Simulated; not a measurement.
# Al3GaN4 (Pm): N_i (6-fold void), q = −3, part 2 of 2

Wanted: the geometry of N_i (6-fold void) at charge −3 in Al3GaN4 (Pm), and the states that it brings. We take a cell of 96 host atoms with 1 N put in.

Plane-wave PAW DFT, PBEsol and r2SCAN; relaxation and single points of a defect supercell at fixed charge in a uniform background.

So far. Step 3 (Levels and charges at this geometry): Under PBEsol at a 2×2×2 shifted mesh the largest force component on this structure is 0.02 eV/Å.

## Step 3: Levels and charges at this geometry (continued)

Level of this step: plane-wave PAW DFT, PBEsol; single point of a charged defect supercell on the structure relaxed with PBEsol.

States next to the filling edge at the first k-point, on the run's own zero (eigenstates.tsv). The participation number counts the atoms that a state is spread over, of 97; bands count from 0.

```csv
spin,band,energy (eV),occupation,participation,largest share on,share
both,250,7.712,2.00,14.1,N24,0.23
both,251,7.825,2.00,26.8,N15,0.09
both,252,7.889,2.00,24.0,N24,0.13
both,253,9.122,2.00,6.4,N97,0.35
both,254,9.193,2.00,6.5,N97,0.35
both,255,9.628,2.00,5.3,N97,0.40
both,256,11.968,0.00,82.2,N87,0.02
both,257,12.409,0.00,79.2,Al34,0.03
both,258,12.646,0.00,73.1,Ga44,0.04
both,259,12.827,0.00,80.0,Ga20,0.03
both,260,12.911,0.00,79.2,Ga20,0.03
```

Under PBEsol at the first k-point of a 2×2×2 shifted mesh, the highest filled state is spread over 5 of 97 atoms, and the lowest empty one, 2.34 eV above it, is spread over 82 of 97 atoms.

Valence electrons by atom (Löwdin), nearest atoms first, with the excess over far atoms of the same element, which can also hold differences between inequivalent host sites (the log counts sites from 0):

```csv
atom,distance from the centre (Å),electrons,excess
N97,0.46,6.047,0.091
Al58,1.63,1.953,0.018
Al67,1.74,1.969,0.034
Al1,1.84,1.969,0.034
N15,2.17,5.862,-0.094
N54,2.19,6.013,0.058
Al74,2.24,1.953,0.018
N24,2.28,5.923,-0.033
```

## Step 4: Single point on the relaxed structure, r2SCAN

r2SCAN on the same structure is run to see how far the result rests on the functional, though not on the errors that semilocal functionals share; the sampling changes too, to one point at (¼, ¼, ¼), so differences hold both changes. This run also reports how far each state near the gap is spread.

The sampling is now one point at (¼, ¼, ¼).

qm3.r2scan/input.yaml

```yaml
crystal:
  checkpoint: "../qm3.relax.run"
  host: checkpoint
total_charge: -3
basis:
  ecutwfc: 500
  xc_grid: 2
hamiltonian:
  xc: r2scan
kpoints:
  mp_grid: { grid: [1, 1, 1], shift: [0.25, 0.25, 0.25] }
scf:
  occupations: { method: fermi_dirac, width: 0.01 }
  max_iter: 100
output:
  forces: true
  eigenvalues: true
  charged_corrections:
    epsilon: [4.99, 4.79, 4.8]
    static_epsilon: [9.98, 8.63, 8.67]
    defect_position: [0.408744, 0.288057, 0.022429]
  eigenstates: { localisation: true }
  populations: true
checkpoint:
  write: "../qm3.r2scan.run"
  compress: false
  write_wavefunctions: false
  write_every: 100000
```

On the command line:

```console
dft run input.yaml --threads 4 --pin off --max-ram 14131MiB --backend cpu --events-out ev --progress --plain --runs-dir out
```

Numbers of over 12 decimals in the logs are rounded to 6 here.

The log of the run:

```text
[...]
Crystal: 97 atoms, lattice volume = 1026.364 Å³
Basis set: ecut = 500 eV, 25977 PW (Γ), exchange–correlation on 150×144×160 points (8 copies of the dense FFT grid, shifted against one another)
Bands: 353, of which v1, the nominal top of the filled ones, is band 256 counted from 1 (255 counted from 0)
Symmetry: 1 space group operations
[...]
k-points: 1
[...]
SCF iter   1: F=—  HF=-83887.423774 eV  |F-HF|=—  |Δ(HF+E_count)|=         —  Δρ=1.29e-2  dr2=2.86e0  dr2_τ=6.89e0  ethr=1.77e-3  ⟨swp⟩=6.0  Hψ=1439  notcnv=0  defer=84
[...]
SCF iter  10: F=-83889.990824 eV  HF=-83889.990824 eV  |F-HF|=1.45e-8  |Δ(HF+E_count)|=   3.07e-9  Δρ=1.57e-6  dr2=2.02e-8  dr2_τ=3.51e-9  ethr=1.95e-11  ⟨swp⟩=16.0  Hψ=2059  notcnv=0
SCF 1 converged in 10 iterations: F = -83889.990824 eV  dr2 = 2.02e-8
[...]
SCF converged after 10 iterations
Free energy (F): -83889.990824 eV
[...]
[... 25 atoms left out ...]
  atom  54  N      0.06067521    -0.08199063     0.04226781
  [... 3 atoms left out ...]
  atom  58  Al    -0.10301970     0.14487376     0.08004552
  [... 8 atoms left out ...]
  atom  67  Al    -0.10728806    -0.00116321    -0.19987113
  [... 6 atoms left out ...]
  atom  74  Al    -0.10120543    -0.14564339     0.07952644
  [... 22 atoms left out ...]
  atom  97  N      0.12164738     0.00612320     0.06394537
  max |Σ_I F_I| component: 1.87e-2 eV/Å
[...]
--- Band table (eV) ---
[...]
--- Löwdin populations: 97 sites ---
  site symbol       q [e]
     0     Al      1.8920
     1     Al      1.8553
[...]
14      N      5.9327
  [... 1 atom left out ...]
    16     Al      1.8937
[...]
23      N      5.9939
[...]
27     Ga     12.2177
[...]
53      N      6.0835
  [... 3 atoms left out ...]
    57     Al      1.8755
  [... 8 atoms left out ...]
    66     Al      1.8916
  [... 6 atoms left out ...]
    73     Al      1.8754
  [... 22 atoms left out ...]
    96      N      6.1188
  spilling = 0.006299 (of n_electrons = 512.000000)
[key lines of the parts left out:]
Fermi energy:    11.045505 eV
```

Run time: 29 s. Hardware: 4 threads of Intel Xeon Platinum 8488C (Sapphire Rapids), shared host; peak memory 2.8 GiB; 1.9 min of CPU time.

Under r2SCAN at one point at (¼, ¼, ¼) the largest force component on this structure is 0.20 eV/Å, so it isn't at rest in these settings.

Under r2SCAN at one point at (¼, ¼, ¼), the highest filled state is spread over 5 of 97 atoms, and the lowest empty one, 2.79 eV above it, is spread over 81 of 97 atoms.

From the caveats of place-levels on the PBEsol run of this state at a 2×2×2 shifted mesh, each cut to its opening words:

- charge −3: it parts from the run at its places by a charge that spreads by about 1.9 Å along one vector (1.6 Å or more is wide), by its potential at epsilon [4.99, 4.79, [...]

## Step 5: Results

- charge: −3
- total moment: none, the run has no spin polarisation
- energy gained in the first finished relaxation of this state as set up: 9.16 eV, from the start as set up
- largest displacement from the places given at the start (PBEsol): 0.47 Å
- neighbours of N97 (PBEsol): Al 1.87, Al 1.93, Al 1.93, Al 2.02, Al 2.02, N 2.27, Ga 2.32, N 2.32, N 2.33 Å
- highest filled state at the first k-point (PBEsol, 2×2×2 shifted mesh): spread over 5 of 97 atoms
- lowest empty state at the first k-point (PBEsol, 2×2×2 shifted mesh): 2.34 eV above it, spread over 82 of 97 atoms
- highest filled state at the first k-point (r2SCAN, one point at (¼, ¼, ¼)): spread over 5 of 97 atoms
- lowest empty state at the first k-point (r2SCAN, one point at (¼, ¼, ¼)): 2.79 eV above it, spread over 81 of 97 atoms

What this shows: At charge −3 the cell relaxes by 9.16 eV from its start (a figure that depends in part on that start) in its first finished relaxation; after the last one (PBEsol) atoms stand up to 0.47 Å from the places given at the start; at the first k-point (PBEsol, 2×2×2 shifted mesh) the highest filled state is spread over 5 of 97 atoms and the lowest empty one lies 2.34 eV above it. place-levels (PBEsol) holds charge −3 at 0 μB (lowest) and 2 μB (2.11 eV over the lowest), and puts (−2/−3) at 2.91 eV (no change of the lowest state) above the valence top, with a gap of 3.48 eV. The energy fell by 9.160 eV from the randomly displaced start; against the sites as typed, N97 ends farthest off, by 0.47 Å, once the mean shift is taken out. Against a neutral run at the same places, place-levels reads the difference in charge as wide (1.86 Å where it is widest against the cell, wide from 1.63 Å); the carrier so read can be that of either run. Keep in mind (PBEsol results): PBEsol makes the gap too small and tends to spread out bound carriers.

[Logs are printed without paths, hosts, clocks, repeated set-up lines and the standing remarks that a program may print on its own settings, such as how far it seeks lower states.]

[Hosts, paths, dates, database ids (printed as entryN), source tags and the programs' standing remarks are cut or masked in the printed files.]

[A defect's name tells the site on which it was built; relaxed atoms can leave that site.]

[For some hosts the program warned that the k-mesh of the response run may be too coarse for force constants and the static dielectric constant; such warnings are not shown here.]
